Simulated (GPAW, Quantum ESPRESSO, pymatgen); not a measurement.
# How much do settings and programs move the PBE cell of WC?, part 2 of 2

The experiment: a structure determination of WC (doi:10.1063/1.3481667, 2010; from the Crystallography Open Database) gives coordinates of symmetry P-6m2 and, in the standard setting, a = 2.9059 Å, c = 2.8377 Å, at 300 K. Of 2 other database entries left by a screen for date, conditions and known doubts (one for each paper, copies merged, outliers from papers on other subjects dropped), 2 agree within 0.3 % on the edges; their volumes differ by -0.5 to 0.0 %. The calculations give a static lattice, without the thermal and zero-point expansion that the measured cell holds, so a cell somewhat smaller than measured can be the better one. The base settings aren't converged: a higher cutoff moves the PBE volume by +0.7 %. Before PBE is judged against this, how far do numerical settings and the program move its result?

Plane-wave DFT relaxations.

So far. Step 4 (PBE, cutoff 735 eV): PBE, cutoff 735 eV: volume error +1.6 %, against +0.9 % for PBE; the edges move by 0.26 % at most. Step 5 (PBE, k-mesh 10×10×9): PBE, k-mesh 10×10×9: volume error +0.9 %, against +0.9 % for PBE; the edges move by 0.01 % at most.

### Step 6. PBE, k-mesh 17×17×16

Level of this step: DFT, PBE, plane waves, GBRV 1.5 ultrasoft potentials, scalar-relativistic, no spin, cell and ions relaxed at zero pressure, no thermal or zero-point expansion (Quantum ESPRESSO).

This run takes the base input with another k-mesh, to see whether the cell has converged in Brillouin-zone sampling.

The input, pw.in:

```
&control
  calculation = 'vc-relax'
  pseudo_dir = './'
  outdir = './tmp'
  disk_io = 'none'
  tstress = .true.
  tprnfor = .true.
  forc_conv_thr = 3.89e-04
  etot_conv_thr = 1.0e-4
  nstep = 60
/
&system
  ibrav = 0
  nat = 2
  ntyp = 2
  ecutwfc = 40
  ecutrho = 240
  occupations = 'smearing'
  smearing = 'fd'
  degauss = 0.00367
/
&electrons
  conv_thr = 1.0e-08
  mixing_beta = 0.4
  electron_maxstep = 120
/
&ions
/
&cell
  press_conv_thr = 0.15
/
ATOMIC_SPECIES
  W 183.840 w_pbe_v1.2.uspp.F.UPF
  C 12.011 c_pbe_v1.2.uspp.F.UPF
CELL_PARAMETERS angstrom
  2.90590000 0.00000000 0.00000000
  -1.45295000 2.51658322 0.00000000
  0.00000000 0.00000000 2.83767000
ATOMIC_POSITIONS crystal
  W 0.00000000 0.00000000 0.00000000
  C 0.66666667 0.33333333 0.50000000
K_POINTS automatic
  17 17 16 0 0 0
```

On the command line:

```
$ OMP_NUM_THREADS=1 mpirun -n 4 pw.x -nk 4 -in pw.in > pw.x.log
```

What it wrote:

```text
[banner, memory and clock lines left out]
Program PWSCF v.7.5 starts

          URL

     Message from routine setup:
     using ibrav=0 with symmetry is DISCOURAGED, use correct ibrav instead

     G-vector sticks info

     bravais-lattice index     =            0
     lattice parameter (alat)  =       5.4914  a.u.
     unit-cell volume          =     140.0395 (a.u.)^3
     number of atoms/cell      =            2
[...]
Computing stress (Cartesian axis) and pressure

     negative rho (up, down):  6.597E-02 0.000E+00
          total   stress  (Ry/bohr**3)                   (kbar)     P=        0.38
[...]
0.00000000   0.00000290   0.00000000            0.00        0.43        0.00
  -0.00000000   0.00000000   0.00000203           -0.00        0.00        0.30

     Message from routine punch:
     Nothing written, as per user request (disk_io='none')

     [... timings left out ...]
[key lines of the parts left out:]
!    total energy              =    -170.64752099 Ry
the Fermi energy is    20.4155 ev
convergence has been achieved in  10 iterations
```

Wall time 47 s (4 MPI ranks of Arm Neoverse V1, shared host); peak memory 0.32 GiB; 3.1 min of CPU time.

Conventional cell: a = 2.9160 Å (+0.35 %), c = 2.8433 Å (+0.20 %); volume 10.468 Å³ an atom.

PBE, k-mesh 17×17×16: volume error +0.9 %, against +0.9 % for PBE; the edges move by 0.03 % at most.

### Step 7. PBE (GPAW)

Another program, GPAW, with other potentials tests how much of the PBE result belongs to the implementation.

An ASE script drives it: GPAW 26.7.0, plane waves to 700 eV, k-mesh 13×13×12, Fermi–Dirac 0.05 eV, symmetry fixed, BFGS on atoms and cell to 0.01 eV/Å.

On the command line:

```
$ OMP_NUM_THREADS=1 mpirun -n 4 gpaw python run.py > run.log
```

What it wrote:

```text
Step     Time          Energy          fmax
BFGS:    0 --:--:--      -21.111457        0.368187
BFGS:    1 --:--:--      -21.115403        0.178050
BFGS:    2 --:--:--      -21.116559        0.032914
BFGS:    3 --:--:--      -21.116582        0.024863
BFGS:    4 --:--:--      -21.116597        0.001791
converged: True
cell: [  2.9216    2.9216    2.84612  90.       90.      120.     ]
pressure (GPa): -0.019
```

Hardware: 4 MPI ranks.

Conventional cell: a = 2.9216 Å (+0.54 %), c = 2.8461 Å (+0.30 %); volume 10.519 Å³ an atom.

PBE (GPAW): volume error +1.4 %, against +0.9 % for PBE; the edges move by 0.18 % at most.

### Step 8. PBE (QE, PseudoDojo)

Quantum ESPRESSO runs PBE again with another set of potentials, PseudoDojo 0.4.1 norm-conserving, and a cutoff of 1143 eV that wasn't tested.

Changes to pw.in since step 6:

```diff
@@ -15,4 +15,4 @@
   ntyp = 2
-  ecutwfc = 40
-  ecutrho = 240
+  ecutwfc = 84
+  ecutrho = 336
   occupations = 'smearing'
@@ -32,4 +32,4 @@
 ATOMIC_SPECIES
-  W 183.840 w_pbe_v1.2.uspp.F.UPF
-  C 12.011 c_pbe_v1.2.uspp.F.UPF
+  W 183.840 W.upf
+  C 12.011 C.upf
 CELL_PARAMETERS angstrom
@@ -42,2 +42,2 @@
 K_POINTS automatic
-  17 17 16 0 0 0
+  13 13 12 0 0 0
```

On the command line:

```
$ OMP_NUM_THREADS=1 mpirun -n 4 pw.x -nk 4 -in pw.in > pw.x.log
```

What it wrote:

```text
[banner, memory and clock lines left out]
Program PWSCF v.7.5 starts

          URL

     Message from routine setup:
     using ibrav=0 with symmetry is DISCOURAGED, use correct ibrav instead

     G-vector sticks info

     bravais-lattice index     =            0
     lattice parameter (alat)  =       5.4914  a.u.
     unit-cell volume          =     140.0395 (a.u.)^3
     number of atoms/cell      =            2
[...]
Total force =     0.000000     Total SCF correction =     0.000000

     Computing stress (Cartesian axis) and pressure

          total   stress  (Ry/bohr**3)                   (kbar)     P=        0.15
[...]
-0.00000000   0.00000108   0.00000000           -0.00        0.16        0.00
  -0.00000000   0.00000000   0.00000091           -0.00        0.00        0.13

     Message from routine punch:
     Nothing written, as per user request (disk_io='none')

     [... timings left out ...]
[key lines of the parts left out:]
!    total energy              =    -163.77527928 Ry
the Fermi energy is    20.2080 ev
convergence has been achieved in  10 iterations
```

Wall time 68 s (4 MPI ranks); peak memory 0.26 GiB.

Conventional cell: a = 2.9225 Å (+0.57 %), c = 2.8466 Å (+0.31 %); volume 10.528 Å³ an atom.

PBE (QE, PseudoDojo): volume error +1.5 %, against +0.9 % for PBE; the edges move by 0.21 % at most; the base run's own cutoff isn't converged, which accounts for much of it.

### Step 9. All runs together

```csv
run,Δa (%),Δc (%),c/a,ΔV (%),wall time
PBE,+0.36,+0.17,0.9747,+0.9,25 s
"PBE, k-mesh 6×6×6",+0.46,+0.01,0.9721,+0.9,8.3 s
"PBE, cutoff 735 eV",+0.61,+0.36,0.9741,+1.6,31 s
"PBE, k-mesh 10×10×9",+0.37,+0.16,0.9745,+0.9,15 s
"PBE, k-mesh 17×17×16",+0.35,+0.20,0.9751,+0.9,47 s
PBE (GPAW),+0.54,+0.30,0.9742,+1.4,–
"PBE (QE, PseudoDojo)",+0.57,+0.31,0.9740,+1.5,68 s
```

The measured c/a is 0.9765. Quantum ESPRESSO times are on 4 MPI ranks of Arm Neoverse V1, shared host.

### Step 10. Summary of results

```json
{
 "measured volume": "10.376 Å³ an atom",
 "PBE, base settings": "10.468 Å³ an atom (+0.9 %)",
 "range over the runs of the table": "+0.9 to +1.6 %"
}
```

In words: Among the runs of the table, settings and programs move the PBE volume by 0.7 points at most (PBE, cutoff 735 eV) and single edges by 0.26 %, against a volume error of +0.9 % in the base run. A denser mesh and a higher cutoff move no edge by more than 0.26 %, so the base run isn't converged beyond that, and a plateau wasn't shown. The change in volume isn't small beside the error itself, so the nearness to experiment shouldn't be read finely. Across programs and their potentials the volume differs by +0.5 points (PBE (GPAW)) and +0.6 points (PBE (QE, PseudoDojo)); against the run at the higher cutoff the differences are -0.2 and -0.1 points. Thermal and zero-point motion add to the measured volume, from a few tenths of a percent in stiff or open networks to a few percent in soft salts, soft metals and crystals of the lightest elements. A static lattice lacks it, so the fair target lies below the measured volume, by an amount that wasn't calculated. The other entries differ from the reference by up to 0.5 % in volume. No run shown here has spin-orbit coupling, which can matter for elements this heavy. The series held 12 more runs that this account leaves out, of which 2 used unsound settings on purpose. Their results may lie outside the ranges given here.

[Logs are printed without paths, hosts, clocks, repeated set-up lines and the standing remarks that a program may print on its own settings, such as how far it seeks lower states.]

[Hosts, paths, dates, database ids (printed as entryN), source tags and the programs' standing remarks are cut or masked in the printed files.]

[Quantum ESPRESSO's closing line is left out.]
